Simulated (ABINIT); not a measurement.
# AgBr (F-43m): a self-consistent loop beyond G0W0, cycle by cycle

Wanted: G0W0 and self-consistent gaps of AgBr (F-43m), with the cost of the cycles.

Calculated with ABINIT 10.8.3; LDA and many-body steps on it, plane waves.

This is a report of a sequence of runs, with most program output left out.

## (1) The structure

Symmetry: F-43m, No. 216, cubic system. The conventional cell has a = 6.240 Å, b = 6.240 Å, c = 6.240 Å, α = 90.00°, β = 90.00°, γ = 90.00°. Ag has 4 Br at 2.70 Å nearest. Nearest to Br lie 4 Ag at 2.70 Å. Farther neighbours and most contacts between anions are not listed.

Coordinates:

```cif
data_structure
_symmetry_space_group_name_H-M 'P 1'
_symmetry_Int_Tables_number 1
_cell_length_a 4.4122
_cell_length_b 4.4122
_cell_length_c 4.4122
_cell_angle_alpha 60.000
_cell_angle_beta 60.000
_cell_angle_gamma 60.000
_cell_volume 60.74
loop_
_atom_site_label
_atom_site_type_symbol
_atom_site_fract_x
_atom_site_fract_y
_atom_site_fract_z
_atom_site_occupancy
Ag1 Ag 0.00000 0.00000 0.00000 1
Br2 Br 0.75000 0.75000 0.75000 1
```

The cell and positions are those that the Materials Project relaxed with its own functionals (PBE, PBE+U or r2SCAN), kept fixed. This is not the form that AgBr usually takes at ambient conditions.

## (2) Empty states on the mesh, 4×4×4 mesh, 51 bands

This step: ABINIT 10.8.3; DFT, LDA, plane waves, norm-conserving pseudopotentials.

The sums over transitions need many empty states on a uniform mesh; this step solves for them.

Input file run.abi:

```
acell 3*1.0 Angstrom
rprim 
  -0.000000000000 3.119896340000 3.119896340000
  3.119896340000 -0.000000000000 3.119896340000
  3.119896340000 3.119896340000 -0.000000000000
ntypat 2
znucl 47 35
natom 2
typat 1 2
xred 
  0.000000000000 0.000000000000 0.000000000000
  0.750000000000 0.750000000000 0.750000000000
pp_dirpath "pseudos"
pseudos "Ag.upf, Br.upf"
ecut 39
ngkpt 4 4 4
nshiftk 1
shiftk 0 0 0
kptopt 1
chksymbreak 0
iscf -2
irdden 1
istwfk *1
nband 51
nbdbuf 4
tolwfr 1e-09
nstep 60
prtvol 0
indata_prefix "in"
outdata_prefix "out"
tmpdata_prefix "tmp"
```

On the command line:

```console
$ OMP_NUM_THREADS=1 mpirun -n 4 abinit run.abi > log
```

It took 12 s on 4 MPI ranks of Arm Neoverse V1, shared host; peak memory 0.3 GiB; 46 s of CPU time.

This step gave:

- gap: 0.7856 eV
- k of the valence top: 0, 0, 0
- k of the conduction bottom: 0, 0, 0
- least direct gap: 0.7856 eV
- k points computed: 8
- lowest point of the top converged band, above the valence top: 35.27 eV

On this mesh the gap is 0.786 eV.

The density comes from a self-consistent run that is not shown.

## (3) Screening, 4×4×4 mesh, 47 bands, screening to 87.1 eV

The RPA dielectric matrix is built and inverted for each q.

This step: RPA screening on LDA, plane waves, norm-conserving pseudopotentials.

run.abi, as its differences from that of step 2:

```diff
@@ -20,10 +20,11 @@
 chksymbreak 0
-iscf -2
-irdden 1
 istwfk *1
-nband 51
-nbdbuf 4
-tolwfr 1e-09
-nstep 60
-prtvol 0
+occopt 1
+irdwfk 1
+optdriver 3
+nband 47
+ecuteps 3.2
+inclvkb 2
+awtr 1
+symchi 1
 indata_prefix "in"
```

The job ended after 12 s (4 MPI ranks; peak memory 0.68 GiB).

This step gave:

* ε∞ with local fields, on this mesh, along the program's q direction: 10.80
* the same without local fields: 11.28
* plasma frequency: 24.30 eV
* plane waves in the screening matrix: 113

Local fields lower ε∞ by 4 %.

## (4) G0W0

The self-energy is evaluated for the states that the input lists, and the levels follow from it, in one-shot runs by the linearised quasiparticle equation.

This step: G0W0 on LDA, plane waves, norm-conserving pseudopotentials.

run.abi, as its differences from that of step 3:

```diff
@@ -23,8 +23,15 @@
 irdwfk 1
-optdriver 3
+optdriver 4
 nband 47
+gwcalctyp 0
+ecutsigx 39
+symsigma 1
+nkptgw 1
+kptgw 
+  0.0000000000 0.0000000000 0.0000000000
+bdgw 
+  11 17
 ecuteps 3.2
-inclvkb 2
-awtr 1
-symchi 1
+irdscr 1
+ppmodel 1
 indata_prefix "in"
```

It took 3.6 s on 4 MPI ranks; peak memory 0.59 GiB; 14 s of CPU time.

Numbers from this step:

```
G0W0 gap on the points computed              : 2.088 eV
starting gap on the mesh                     : 0.7856 eV
k of the valence top                         : 0, 0, 0
k of the conduction bottom                   : 0, 0, 0
Z at the valence top                         : 0.782
Z at the conduction bottom                   : 0.819
least direct G0W0 gap on the computed points : 2.088 eV
```

The gap on the mesh goes from 0.79 eV to 2.09 eV, a correction of +1.30 eV.

## (5) QSGW, cycle 1

This step: QSGW on LDA, plane waves, norm-conserving pseudopotentials.

run.abi, as its differences from that of step 4:

```diff
@@ -25,10 +25,24 @@
 nband 47
-gwcalctyp 0
+gwcalctyp 28
 ecutsigx 39
-symsigma 1
-nkptgw 1
+symsigma 0
+nkptgw 8
 kptgw 
   0.0000000000 0.0000000000 0.0000000000
+  0.2500000000 0.0000000000 0.0000000000
+  0.5000000000 0.0000000000 0.0000000000
+  0.2500000000 0.2500000000 0.0000000000
+  0.5000000000 0.2500000000 0.0000000000
+  -0.2500000000 0.2500000000 0.0000000000
+  0.5000000000 0.5000000000 0.0000000000
+  -0.2500000000 0.5000000000 0.2500000000
 bdgw 
-  11 17
+  6 20
+  6 20
+  6 20
+  6 20
+  6 20
+  6 20
+  6 20
+  6 20
 ecuteps 3.2
@@ -36,2 +50,3 @@
 ppmodel 1
+rhoqpmix 0.3
 indata_prefix "in"
```

Wall time 1.8 min (4 MPI ranks); peak memory 1.5 GiB; 7.2 min of CPU time.

This step gave:

| Quantity | Value |
| --- | --- |
| quasiparticle gap on the mesh | 2.34 eV |
| gap of the density functional on the mesh | 0.7856 eV |
| k of the valence top | 0, 0, 0 |
| k of the conduction bottom | 0, 0, 0 |
| Z at the valence top | 1 |
| Z at the conduction bottom | 1 |
| least direct quasiparticle gap on the computed points | 2.34 eV |

Against G0W0 in ABINIT (4×4×4 mesh, 47 bands, screening to 87.1 eV, Godby-Needs plasmon pole), the gap moves by +0.252 eV.

## (6) Screening, 4×4×4 mesh, 47 bands, screening to 87.1 eV

This step: RPA screening on LDA, plane waves, norm-conserving pseudopotentials.

Input file run.abi:

```
acell 3*1.0 Angstrom
rprim 
  -0.000000000000 3.119896340000 3.119896340000
  3.119896340000 -0.000000000000 3.119896340000
  3.119896340000 3.119896340000 -0.000000000000
ntypat 2
znucl 47 35
natom 2
typat 1 2
xred 
  0.000000000000 0.000000000000 0.000000000000
  0.750000000000 0.750000000000 0.750000000000
pp_dirpath "pseudos"
pseudos "Ag.upf, Br.upf"
ecut 39
ngkpt 4 4 4
nshiftk 1
shiftk 0 0 0
kptopt 1
chksymbreak 0
istwfk *1
occopt 1
irdwfk 1
optdriver 3
nband 47
ecuteps 3.2
inclvkb 2
awtr 1
symchi 1
gwcalctyp 28
mbpt_sciss 1.849 eV
nqptdm 1
qptdm 
  0 0 0
indata_prefix "in"
outdata_prefix "out"
tmpdata_prefix "tmp"
```

Wall time 4.3 s (4 MPI ranks); peak memory 0.54 GiB.

Numbers from this step:

* ε∞ with local fields, on this mesh, along the program's q direction: 5.526
* the same without local fields: 5.888
* plasma frequency: 24.30 eV
* plane waves in the screening matrix: 113

This screening uses the functional's bands under a rigid shift, the mean opening of the cycle before.

## (7) Screening, 4×4×4 mesh, 47 bands, screening to 87.1 eV

This step: RPA screening on LDA from quasiparticle energies and orbitals, plane waves, norm-conserving pseudopotentials.

run.abi, as its differences from that of step 6:

```diff
@@ -29,7 +29,13 @@
 symchi 1
+irdqps 1
 gwcalctyp 28
-mbpt_sciss 1.849 eV
-nqptdm 1
+nqptdm 7
 qptdm 
-  0 0 0
+  0.2500000000 0.0000000000 0.0000000000
+  0.5000000000 0.0000000000 0.0000000000
+  0.2500000000 0.2500000000 0.0000000000
+  0.5000000000 0.2500000000 0.0000000000
+  -0.2500000000 0.2500000000 0.0000000000
+  0.5000000000 0.5000000000 0.0000000000
+  -0.2500000000 0.5000000000 0.2500000000
 indata_prefix "in"
```

Input file mrgscr.stdin:

```
2
merged
q0_SCR
out_SCR
1
```

On the command line:

```console
$ OMP_NUM_THREADS=1 mpirun -n 4 abinit run.abi > log; mrgscr < mrgscr.stdin
```

It took 10 s on 4 MPI ranks; peak memory 0.63 GiB; 40 s of CPU time.

This step gave:

```yaml
plasma_frequency: 24.30 eV
plane_waves_in_the_screening_matrix: 113
```

This screening reads the quasiparticle levels of the cycle before.

## (8) QSGW, cycle 2

The corrected levels of the last cycle go back in.

This step: QSGW on LDA, plane waves, norm-conserving pseudopotentials.

run.abi, as its differences from that of step 7:

```diff
@@ -23,12 +23,10 @@
 irdwfk 1
-optdriver 3
+optdriver 4
 nband 47
-ecuteps 3.2
-inclvkb 2
-awtr 1
-symchi 1
-irdqps 1
 gwcalctyp 28
-nqptdm 7
-qptdm 
+ecutsigx 39
+symsigma 0
+nkptgw 8
+kptgw 
+  0.0000000000 0.0000000000 0.0000000000
   0.2500000000 0.0000000000 0.0000000000
@@ -40,2 +38,16 @@
   -0.2500000000 0.5000000000 0.2500000000
+bdgw 
+  6 20
+  6 20
+  6 20
+  6 20
+  6 20
+  6 20
+  6 20
+  6 20
+ecuteps 3.2
+irdscr 1
+ppmodel 1
+irdqps 1
+rhoqpmix 0.3
 indata_prefix "in"
```

On the command line:

```console
$ OMP_NUM_THREADS=1 mpirun -n 4 abinit run.abi > log
```

Run time: 1.8 min. Hardware: 4 MPI ranks; peak memory 1.5 GiB; 7 min of CPU time.

This step gave:

| Property | Result |
| --- | --- |
| quasiparticle gap on the mesh | 2.917 eV |
| gap of the density functional on the mesh | 0.7856 eV |
| k of the valence top | 0, 0, 0 |
| k of the conduction bottom | 0, 0, 0 |
| least direct quasiparticle gap on the computed points | 2.917 eV |

Against the cycle before, the gap moves by +0.577 eV.

## (9) Screening, 4×4×4 mesh, 47 bands, screening to 87.1 eV

This step: RPA screening on LDA, plane waves, norm-conserving pseudopotentials.

Input file run.abi:

```
acell 3*1.0 Angstrom
rprim 
  -0.000000000000 3.119896340000 3.119896340000
  3.119896340000 -0.000000000000 3.119896340000
  3.119896340000 3.119896340000 -0.000000000000
ntypat 2
znucl 47 35
natom 2
typat 1 2
xred 
  0.000000000000 0.000000000000 0.000000000000
  0.750000000000 0.750000000000 0.750000000000
pp_dirpath "pseudos"
pseudos "Ag.upf, Br.upf"
ecut 39
ngkpt 4 4 4
nshiftk 1
shiftk 0 0 0
kptopt 1
chksymbreak 0
istwfk *1
occopt 1
irdwfk 1
optdriver 3
nband 47
ecuteps 3.2
inclvkb 2
awtr 1
symchi 1
gwcalctyp 28
mbpt_sciss 2.431 eV
nqptdm 1
qptdm 
  0 0 0
indata_prefix "in"
outdata_prefix "out"
tmpdata_prefix "tmp"
```

It took 4.3 s on 4 MPI ranks; peak memory 0.54 GiB.

Numbers from this step:

```
ε∞ with local fields, on this mesh, along the program's q direction : 5.008
the same without local fields                                       : 5.346
plasma frequency                                                    : 24.30 eV
plane waves in the screening matrix                                 : 113
```

This screening uses the functional's bands under a rigid shift, the mean opening of the cycle before.

## (10) Screening, 4×4×4 mesh, 47 bands, screening to 87.1 eV

This step: RPA screening on LDA from quasiparticle energies and orbitals, plane waves, norm-conserving pseudopotentials.

run.abi, as its differences from that of step 9:

```diff
@@ -29,7 +29,13 @@
 symchi 1
+irdqps 1
 gwcalctyp 28
-mbpt_sciss 2.431 eV
-nqptdm 1
+nqptdm 7
 qptdm 
-  0 0 0
+  0.2500000000 0.0000000000 0.0000000000
+  0.5000000000 0.0000000000 0.0000000000
+  0.2500000000 0.2500000000 0.0000000000
+  0.5000000000 0.2500000000 0.0000000000
+  -0.2500000000 0.2500000000 0.0000000000
+  0.5000000000 0.5000000000 0.0000000000
+  -0.2500000000 0.5000000000 0.2500000000
 indata_prefix "in"
```

mrgscr.stdin is that of step 7.

On the command line:

```console
$ OMP_NUM_THREADS=1 mpirun -n 4 abinit run.abi > log; mrgscr < mrgscr.stdin
```

The job ended after 10 s (4 MPI ranks; peak memory 0.63 GiB).

Numbers from this step:

```
plasma frequency                    : 24.30 eV
plane waves in the screening matrix : 113
```

This screening reads the quasiparticle levels of the cycle before.

## (11) QSGW, cycle 3

This step: QSGW on LDA, plane waves, norm-conserving pseudopotentials.

run.abi, as its differences from that of step 10:

```diff
@@ -23,12 +23,10 @@
 irdwfk 1
-optdriver 3
+optdriver 4
 nband 47
-ecuteps 3.2
-inclvkb 2
-awtr 1
-symchi 1
-irdqps 1
 gwcalctyp 28
-nqptdm 7
-qptdm 
+ecutsigx 39
+symsigma 0
+nkptgw 8
+kptgw 
+  0.0000000000 0.0000000000 0.0000000000
   0.2500000000 0.0000000000 0.0000000000
@@ -40,2 +38,16 @@
   -0.2500000000 0.5000000000 0.2500000000
+bdgw 
+  6 20
+  6 20
+  6 20
+  6 20
+  6 20
+  6 20
+  6 20
+  6 20
+ecuteps 3.2
+irdscr 1
+ppmodel 1
+irdqps 1
+rhoqpmix 0.3
 indata_prefix "in"
```

On the command line:

```console
$ OMP_NUM_THREADS=1 mpirun -n 4 abinit run.abi > log
```

It took 1.8 min on 4 MPI ranks; peak memory 1.5 GiB; 7 min of CPU time.

This step gave:

* quasiparticle gap on the mesh: 3.1 eV
* gap of the density functional on the mesh: 0.7856 eV
* k of the valence top: 0, 0, 0
* k of the conduction bottom: 0, 0, 0
* least direct quasiparticle gap on the computed points: 3.1 eV

Against the cycle before, the gap moves by +0.183 eV.

## (12) Screening, 4×4×4 mesh, 47 bands, screening to 87.1 eV

This step: RPA screening on LDA, plane waves, norm-conserving pseudopotentials.

Input file run.abi:

```
acell 3*1.0 Angstrom
rprim 
  -0.000000000000 3.119896340000 3.119896340000
  3.119896340000 -0.000000000000 3.119896340000
  3.119896340000 3.119896340000 -0.000000000000
ntypat 2
znucl 47 35
natom 2
typat 1 2
xred 
  0.000000000000 0.000000000000 0.000000000000
  0.750000000000 0.750000000000 0.750000000000
pp_dirpath "pseudos"
pseudos "Ag.upf, Br.upf"
ecut 39
ngkpt 4 4 4
nshiftk 1
shiftk 0 0 0
kptopt 1
chksymbreak 0
istwfk *1
occopt 1
irdwfk 1
optdriver 3
nband 47
ecuteps 3.2
inclvkb 2
awtr 1
symchi 1
gwcalctyp 28
mbpt_sciss 2.613 eV
nqptdm 1
qptdm 
  0 0 0
indata_prefix "in"
outdata_prefix "out"
tmpdata_prefix "tmp"
```

The job ended after 4.3 s (4 MPI ranks; peak memory 0.54 GiB; 17 s of CPU time).

Numbers from this step:

* ε∞ with local fields, on this mesh, along the program's q direction: 4.876
* the same without local fields: 5.206
* plasma frequency: 24.30 eV
* plane waves in the screening matrix: 113

This screening uses the functional's bands under a rigid shift, the mean opening of the cycle before.

## (13) Screening, 4×4×4 mesh, 47 bands, screening to 87.1 eV

This step: RPA screening on LDA from quasiparticle energies and orbitals, plane waves, norm-conserving pseudopotentials.

run.abi, as its differences from that of step 12:

```diff
@@ -29,7 +29,13 @@
 symchi 1
+irdqps 1
 gwcalctyp 28
-mbpt_sciss 2.613 eV
-nqptdm 1
+nqptdm 7
 qptdm 
-  0 0 0
+  0.2500000000 0.0000000000 0.0000000000
+  0.5000000000 0.0000000000 0.0000000000
+  0.2500000000 0.2500000000 0.0000000000
+  0.5000000000 0.2500000000 0.0000000000
+  -0.2500000000 0.2500000000 0.0000000000
+  0.5000000000 0.5000000000 0.0000000000
+  -0.2500000000 0.5000000000 0.2500000000
 indata_prefix "in"
```

mrgscr.stdin is that of step 10.

On the command line:

```console
$ OMP_NUM_THREADS=1 mpirun -n 4 abinit run.abi > log; mrgscr < mrgscr.stdin
```

Wall time 10 s (4 MPI ranks); peak memory 0.63 GiB; 40 s of CPU time.

This step gave:

* plasma frequency: 24.30 eV
* plane waves in the screening matrix: 113

This screening reads the quasiparticle levels of the cycle before.

## (14) QSGW, cycle 4

This step: QSGW on LDA, plane waves, norm-conserving pseudopotentials.

run.abi, as its differences from that of step 13:

```diff
@@ -23,12 +23,10 @@
 irdwfk 1
-optdriver 3
+optdriver 4
 nband 47
-ecuteps 3.2
-inclvkb 2
-awtr 1
-symchi 1
-irdqps 1
 gwcalctyp 28
-nqptdm 7
-qptdm 
+ecutsigx 39
+symsigma 0
+nkptgw 8
+kptgw 
+  0.0000000000 0.0000000000 0.0000000000
   0.2500000000 0.0000000000 0.0000000000
@@ -40,2 +38,16 @@
   -0.2500000000 0.5000000000 0.2500000000
+bdgw 
+  6 20
+  6 20
+  6 20
+  6 20
+  6 20
+  6 20
+  6 20
+  6 20
+ecuteps 3.2
+irdscr 1
+ppmodel 1
+irdqps 1
+rhoqpmix 0.3
 indata_prefix "in"
```

On the command line:

```console
$ OMP_NUM_THREADS=1 mpirun -n 4 abinit run.abi > log
```

Run time: 1.8 min. Hardware: 4 MPI ranks; peak memory 1.5 GiB.

This step gave:

```yaml
quasiparticle_gap_on_the_mesh: 3.126 eV
gap_of_the_density_functional_on_the_mesh: 0.7856 eV
k_of_the_valence_top: 0, 0, 0
k_of_the_conduction_bottom: 0, 0, 0
least_direct_quasiparticle_gap_on_the_computed_points: 3.126 eV
```

Against the cycle before, the gap moves by +0.026 eV.

## (15) Screening, 4×4×4 mesh, 47 bands, screening to 87.1 eV

This step: RPA screening on LDA, plane waves, norm-conserving pseudopotentials.

Input file run.abi:

```
acell 3*1.0 Angstrom
rprim 
  -0.000000000000 3.119896340000 3.119896340000
  3.119896340000 -0.000000000000 3.119896340000
  3.119896340000 3.119896340000 -0.000000000000
ntypat 2
znucl 47 35
natom 2
typat 1 2
xred 
  0.000000000000 0.000000000000 0.000000000000
  0.750000000000 0.750000000000 0.750000000000
pp_dirpath "pseudos"
pseudos "Ag.upf, Br.upf"
ecut 39
ngkpt 4 4 4
nshiftk 1
shiftk 0 0 0
kptopt 1
chksymbreak 0
istwfk *1
occopt 1
irdwfk 1
optdriver 3
nband 47
ecuteps 3.2
inclvkb 2
awtr 1
symchi 1
gwcalctyp 28
mbpt_sciss 2.646 eV
nqptdm 1
qptdm 
  0 0 0
indata_prefix "in"
outdata_prefix "out"
tmpdata_prefix "tmp"
```

The job ended after 4.3 s (4 MPI ranks; peak memory 0.54 GiB).

This step gave:

```
ε∞ with local fields, on this mesh, along the program's q direction : 4.853
the same without local fields                                       : 5.182
plasma frequency                                                    : 24.30 eV
plane waves in the screening matrix                                 : 113
```

This screening uses the functional's bands under a rigid shift, the mean opening of the cycle before.

## (16) Screening, 4×4×4 mesh, 47 bands, screening to 87.1 eV

This step: RPA screening on LDA from quasiparticle energies and orbitals, plane waves, norm-conserving pseudopotentials.

run.abi, as its differences from that of step 15:

```diff
@@ -29,7 +29,13 @@
 symchi 1
+irdqps 1
 gwcalctyp 28
-mbpt_sciss 2.646 eV
-nqptdm 1
+nqptdm 7
 qptdm 
-  0 0 0
+  0.2500000000 0.0000000000 0.0000000000
+  0.5000000000 0.0000000000 0.0000000000
+  0.2500000000 0.2500000000 0.0000000000
+  0.5000000000 0.2500000000 0.0000000000
+  -0.2500000000 0.2500000000 0.0000000000
+  0.5000000000 0.5000000000 0.0000000000
+  -0.2500000000 0.5000000000 0.2500000000
 indata_prefix "in"
```

mrgscr.stdin is that of step 13.

On the command line:

```console
$ OMP_NUM_THREADS=1 mpirun -n 4 abinit run.abi > log; mrgscr < mrgscr.stdin
```

It took 10 s on 4 MPI ranks; peak memory 0.63 GiB; 40 s of CPU time.

This step gave:

* plasma frequency: 24.30 eV
* plane waves in the screening matrix: 113

This screening reads the quasiparticle levels of the cycle before.

## (17) QSGW, cycle 5

This step: QSGW on LDA, plane waves, norm-conserving pseudopotentials.

run.abi, as its differences from that of step 16:

```diff
@@ -23,12 +23,10 @@
 irdwfk 1
-optdriver 3
+optdriver 4
 nband 47
-ecuteps 3.2
-inclvkb 2
-awtr 1
-symchi 1
-irdqps 1
 gwcalctyp 28
-nqptdm 7
-qptdm 
+ecutsigx 39
+symsigma 0
+nkptgw 8
+kptgw 
+  0.0000000000 0.0000000000 0.0000000000
   0.2500000000 0.0000000000 0.0000000000
@@ -40,2 +38,16 @@
   -0.2500000000 0.5000000000 0.2500000000
+bdgw 
+  6 20
+  6 20
+  6 20
+  6 20
+  6 20
+  6 20
+  6 20
+  6 20
+ecuteps 3.2
+irdscr 1
+ppmodel 1
+irdqps 1
+rhoqpmix 0.3
 indata_prefix "in"
```

On the command line:

```console
$ OMP_NUM_THREADS=1 mpirun -n 4 abinit run.abi > log
```

Run time: 1.8 min. Hardware: 4 MPI ranks; peak memory 1.5 GiB; 7.2 min of CPU time.

This step gave:

| Item | Value |
| --- | --- |
| quasiparticle gap on the mesh | 3.101 eV |
| gap of the density functional on the mesh | 0.7856 eV |
| k of the valence top | 0, 0, 0 |
| k of the conduction bottom | 0, 0, 0 |
| least direct quasiparticle gap on the computed points | 3.101 eV |

Against the cycle before, the gap moves by −0.025 eV.

## (18) Screening, 4×4×4 mesh, 47 bands, screening to 87.1 eV

This step: RPA screening on LDA, plane waves, norm-conserving pseudopotentials.

Input file run.abi:

```
acell 3*1.0 Angstrom
rprim 
  -0.000000000000 3.119896340000 3.119896340000
  3.119896340000 -0.000000000000 3.119896340000
  3.119896340000 3.119896340000 -0.000000000000
ntypat 2
znucl 47 35
natom 2
typat 1 2
xred 
  0.000000000000 0.000000000000 0.000000000000
  0.750000000000 0.750000000000 0.750000000000
pp_dirpath "pseudos"
pseudos "Ag.upf, Br.upf"
ecut 39
ngkpt 4 4 4
nshiftk 1
shiftk 0 0 0
kptopt 1
chksymbreak 0
istwfk *1
occopt 1
irdwfk 1
optdriver 3
nband 47
ecuteps 3.2
inclvkb 2
awtr 1
symchi 1
gwcalctyp 28
mbpt_sciss 2.627 eV
nqptdm 1
qptdm 
  0 0 0
indata_prefix "in"
outdata_prefix "out"
tmpdata_prefix "tmp"
```

Elapsed: 4.3 s, on 4 MPI ranks; peak memory 0.54 GiB; 17 s of CPU time.

This step gave:

* ε∞ with local fields, on this mesh, along the program's q direction: 4.866
* the same without local fields: 5.196
* plasma frequency: 24.30 eV
* plane waves in the screening matrix: 113

This screening uses the functional's bands under a rigid shift, the mean opening of the cycle before.

(Continued in part 2 of 2.)

[Paths, hosts, dates, memory and timing lines, banners, echoed tables and standing remarks are left out of the program output.]

[Logs are printed without paths, hosts, clocks, repeated set-up lines and the standing remarks that a program may print on its own settings, such as how far it seeks lower states.]

[Runs of the session that timed out or met a known fault of the program may be left out.]

[Hosts, paths, dates, database ids (printed as entryN), source tags and the programs' standing remarks are cut or masked in the printed files.]

[G0W0 gaps are taken among the corrected bands and points alone; a level outside them can change the order at an edge.]

[Where the unnamed code stands beside ABINIT at settings called matched, ABINIT's density can come from a denser mesh and the files from another edition; pairs whose starting gaps differed by over 0.03 eV were left out, so agreement reads better than it is.]
